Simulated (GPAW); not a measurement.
## Energy-loss spectra of NaH at finite momentum

Aim: the loss function of NaH against energy and momentum transfer, as electron energy-loss or inelastic X-ray scattering sees it.

Calculated with GPAW 26.7.0; DFT, PBE, plane-wave PAW (GPAW data sets), scalar-relativistic, RPA, finite momentum transfer.

## Step 1: The starting structure

The structure is cubic, space group Fm-3m (No. 225). Conventional cell: a = 4.880 Å, b = 4.880 Å, c = 4.880 Å, α = 90.00°, β = 90.00°, γ = 90.00°. Nearest to Na lie 6 H at 2.44 Å. H has 6 Na at 2.44 Å nearest. Farther neighbours are not listed.

## Step 2: Ground state

The self-consistent density comes first; it also tells whether there is a gap, which decides the occupations and the need for a Drude term.

This step: DFT, PBE, plane-wave PAW (GPAW data sets), scalar-relativistic, ground state (GPAW 26.7.0).

File gs.py:

```python
from ase import Atoms
from ase.dft.bandgap import bandgap
from gpaw import GPAW, PW, FermiDirac

atoms = Atoms(['Na', 'H'],
              cell=[[0.000000000000, 2.440000000000, 2.440000000000],
                    [2.440000000000, 0.000000000000, 2.440000000000],
                    [2.440000000000, 2.440000000000, 0.000000000000]],
              scaled_positions=[[0.000000000000, 0.000000000000, 0.000000000000],
                                [0.500000000000, 0.500000000000, 0.500000000000]],
              pbc=[True, True, True])
atoms.calc = GPAW(mode=PW(500), xc='PBE', kpts={'size': (8, 8, 8), 'gamma': True},
                  occupations=FermiDirac(0.05), maxiter=150, txt='gs.txt')
print('energy (eV)', atoms.get_potential_energy())
print('Fermi level (eV)', atoms.calc.get_fermi_level())
print('valence electrons', atoms.calc.get_number_of_electrons())
print('gap (eV)', bandgap(atoms.calc, output=None)[0])
print('direct gap (eV)', bandgap(atoms.calc, direct=True, output=None)[0])
atoms.calc.write('gs.gpw')
```

On the command line:

```console
$ OMP_NUM_THREADS=1 python gs.py
```

Numbers of over 12 decimals in the logs are rounded to 6 here.

The program printed:

```text
__  _  _
 | _ |_)|_||  |
 |__||  | ||/\| - 26.7.0

Versions:
  Python: 3.12.14
  ASE:    3.29.0
  Numpy:  2.5.5
  Scipy:  1.18.1
  Libxc:  7.0.0

Input parameters:
  mode=PW(ecut=500.0),
  kpts=MonkhorstPack(size=(8, 8, 8), gamma=True),
  maxiter=150,
  occupations=Occupations(name='fermi-dirac', width=0.05, fixmagmom=False),
  xc=XC(name='PBE')

Diagonalizing LCAO Hamiltonian
Converting LCAO to pw mode

[...]
|          6 |        14.975 |     0.000 |
|          7 |        14.975 |     0.000 |

Gap: 3.718 eV
Transition (v -> c):
  (s=0, k=16, n=3, [0.50, 0.25, -0.25]) -> (s=0, k=28, n=4, [0.50, 0.50, 0.50])
Direct/indirect transitions are different
Direct gap: 4.557 eV
Transition at: (s=0, k=28, n=3, [0.50, 0.50, 0.50])

--- standard output ---
energy (eV) -5.091423
Fermi level (eV) -0.014327
valence electrons 8.0
gap (eV) 3.717909
direct gap (eV) 4.556828
[key lines of the parts left out:]
Converged in 8 steps
Free energy:      -5.091423
dipole moment: (-4.555795, -4.555795, -4.555795)  # |e|*Ang
```

It took 4.7 s on 1 thread of Arm Neoverse V1, shared host; peak memory 0.12 GiB.

Numbers from this step:

* energy: -5.091 eV
* Fermi energy: -0.01433 eV
* gap on the k-mesh: 3.718 eV
* direct gap on the mesh: 4.557 eV
* electrons: 8

There is a gap, 3.72 eV on this mesh (points off the mesh can give less).

## Step 3: Bands for the response

The response needs many more empty bands than the density does.

This step: DFT, PBE, plane-wave PAW (GPAW data sets), scalar-relativistic, bands at fixed density (GPAW 26.7.0).

File nscf.py:

```python
from ase.dft.bandgap import bandgap
from gpaw import GPAW, FermiDirac

calc = GPAW('gs.gpw').fixed_density(kpts={'size': (12, 12, 12), 'gamma': True}, nbands=34, convergence={'bands': 28},
                                    occupations=FermiDirac(0.001), txt='nscf.txt')
print('gap (eV)', bandgap(calc, output=None)[0])
print('direct gap (eV)', bandgap(calc, direct=True, output=None)[0])
print('top band over the Fermi level (eV)', min(calc.get_eigenvalues(kpt=k)[27] for k in range(len(calc.get_ibz_k_points()))) - calc.get_fermi_level())
calc.write('full.gpw', mode='all')
```

On the command line:

```console
$ OMP_NUM_THREADS=1 python nscf.py
```

The program printed:

```text
Diagonalizing LCAO Hamiltonian
Converting LCAO to pw mode
convergence criteria:
- Maximum integral of absolute [eigenst]ate change: 4e-08 eV^2 / valence electron
maximum number of iterations: 150

SCF iterations
|iter     |      energy | eigst |  dens |
|iter:   1||             | +3.75 |       |
|iter:   2||             | +2.06 |       |
|iter:   3||             | -0.15 |       |
[...]
|iter:   9||             | -6.54 |       |
|iter:  10||             | -7.09 |       |
|iter:  11||             | -7.56c|       |
SCF steps: 11
  __  _  _
 | _ |_)|_||  |
 |__||  | ||/\| - 26.7.0

Versions:
  Python: 3.12.14
  ASE:    3.29.0
  Numpy:  2.5.5
  Scipy:  1.18.1
  Libxc:  7.0.0

Input parameters:
  mode=PW(ecut=500.0),
  convergence={'bands': 28},
  gpts=array([18, 18, 18]),
  kpts=MonkhorstPack(size=(12, 12, 12), gamma=True),
  maxiter=150,
  nbands=34,
  occupations=Occupations(name='fermi-dirac', width=0.001, fixmagmom=False),
  parallel={},
  xc=XC(name='PBE')

--- standard output ---
gap (eV) 3.717909
direct gap (eV) 4.556828
top band over the Fermi level (eV) 42.839397
```

It took 39 s on 1 thread; peak memory 0.17 GiB.

## Step 4: Loss at finite momentum

At finite momentum transfer the loss function −Im 1/ε shows plasmons and single-particle transitions.

This step: DFT, PBE, plane-wave PAW (GPAW data sets), scalar-relativistic, RPA, finite momentum transfer (GPAW 26.7.0).

File eels.py:

```python
import numpy as np
from gpaw.response.df import DielectricFunction

df = DielectricFunction('full.gpw', frequencies={'type': 'nonlinear', 'domega0': 0.03, 'omega2': 8},
                        ecut=50,
                        eta=0.15,
                        nbands=28,
                        txt='df.txt')
for i, q_c in enumerate([[0.0833333333, 0.0000000000, 0.0000000000], [0.1666666667, 0.0000000000, 0.0000000000], [0.2500000000, 0.0000000000, 0.0000000000], [0.3333333333, 0.0000000000, 0.0000000000], [0.4166666667, 0.0000000000, 0.0000000000]]):
    df.get_eels_spectrum(xc='RPA', q_c=np.array(q_c), filename=f'eels_{i}.csv')
```

On the command line:

```console
$ OMP_NUM_THREADS=1 python eels.py
```

The program printed:

```text
Using integrator: PointIntegrator
NonLinearFrequencyDescriptor(from 0.000 to 75.754 eV, 514 points)
Nonperiodic BCs:  [False False False]
Using integrator: PointIntegrator
NonLinearFrequencyDescriptor(from 0.000 to 75.754 eV, 514 points)
Nonperiodic BCs:  [False False False]

Calculating chi0 body with:
    Ground state adapter containing:
    Number of spins: 1
    Number of kpoints: 1728
    Number of irreducible kpoints: 72
    Number of completely occupied states: 4
    Number of partially occupied states: 4

    Linear response parametrization:
    q_c: [0.0833333333, 0.0, 0.0]
    Number of frequency points: 514
    Planewave cutoff: 50.0
    Number of bands: 28
    Number of planewaves: 18
    Broadening (eta): 0.15

Integrating chi0 body.

Symmetries of q_c:
    Direct symmetries (Uq -> q): 6
    Indirect symmetries (TUq -> q): 0
In total 6 allowed symmetries.

364 groups of equivalent kpoints. 78.935185% reduction.

Integral kind: spectral function
```

Run time: 37 s. Hardware: 1 thread; peak memory 0.18 GiB.

Read-outs, printed or worked out from the files:

| Quantity | Value |
| --- | --- |
| centre of weight of the strongest loss peak in the window | 10.67 eV |

The loss function −Im 1/ε(q,E) has structure finer than the step of the table below, so its rows give means over 2 eV, whole bins alone (the curve runs from 0 to 36 eV). Peaks (eV: height): q = 0.19 Å⁻¹ 10.1: 1.41, 10.9: 1.47, 11.9: 1.40; q = 0.37 Å⁻¹ 10.3: 1.31, 11.9: 1.45; q = 0.56 Å⁻¹ 8.6: 0.826, 9.6: 1.17, 10.6: 1.17, 12.2: 1.23; q = 0.74 Å⁻¹ 9.6: 0.846, 10.8: 1.03, 11.9: 1.06, 14.6: 1.02; q = 0.93 Å⁻¹ 14.3: 1.09, 15.1: 0.994.

The momentum lies along (-0.58, 0.58, 0.58). The loss function −Im 1/ε(q,E) by energy loss; means over each step:

```tsv
energy loss (eV)	q = 0.19 Å⁻¹	q = 0.37 Å⁻¹	q = 0.56 Å⁻¹	q = 0.74 Å⁻¹	q = 0.93 Å⁻¹
2	0.00423	0.00390	0.00353	0.00314	0.00273
4	0.0211	0.0205	0.0224	0.0231	0.0222
6	0.210	0.182	0.149	0.131	0.128
8	0.712	0.646	0.537	0.421	0.314
10	1.28	1.14	0.956	0.776	0.597
12	1.12	1.14	1.09	0.918	0.713
14	0.689	0.746	0.842	0.921	0.873
16	0.377	0.413	0.471	0.567	0.702
18	0.173	0.183	0.200	0.237	0.306
20	0.111	0.126	0.154	0.193	0.249
22	0.156	0.154	0.155	0.162	0.174
24	0.110	0.112	0.112	0.110	0.112
26	0.0961	0.0922	0.0880	0.0863	0.0864
28	0.123	0.119	0.115	0.110	0.108
30	0.0907	0.0905	0.0888	0.0868	0.0855
32	0.0798	0.0784	0.0782	0.0788	0.0798
34	0.0761	0.0770	0.0774	0.0777	0.0792
```

## Step 5: What came out

```yaml
centre_of_weight_of_the_strongest_loss_peak_in_the_window: 10.7 eV
```

**Reading.** At q = 0.19 Å⁻¹ the loss function has distinct maxima near 9.4 eV, 10.1 eV, 10.9 eV and 11.9 eV. Loss at finite momentum: the centre of weight of the main loss peak, taken over the points above half height, moves from 10.7 eV at q = 0.19 Å⁻¹ to 13.7 eV at 0.93 Å⁻¹. Heights and fine structure depend on the k-mesh and the broadening typed. The window ends at 36 eV, and stronger loss can lie above it. Excitons are missing, and the PBE gap sets the onset of loss too low as a rule.

[Machine, clock and banner lines and Python warnings are left out of the logs.]

[Logs are printed without paths, hosts, clocks, repeated set-up lines and the standing remarks that a program may print on its own settings, such as how far it seeks lower states.]

[Hosts, paths, dates, database ids (printed as entryN), source tags and the programs' standing remarks are cut or masked in the printed files.]
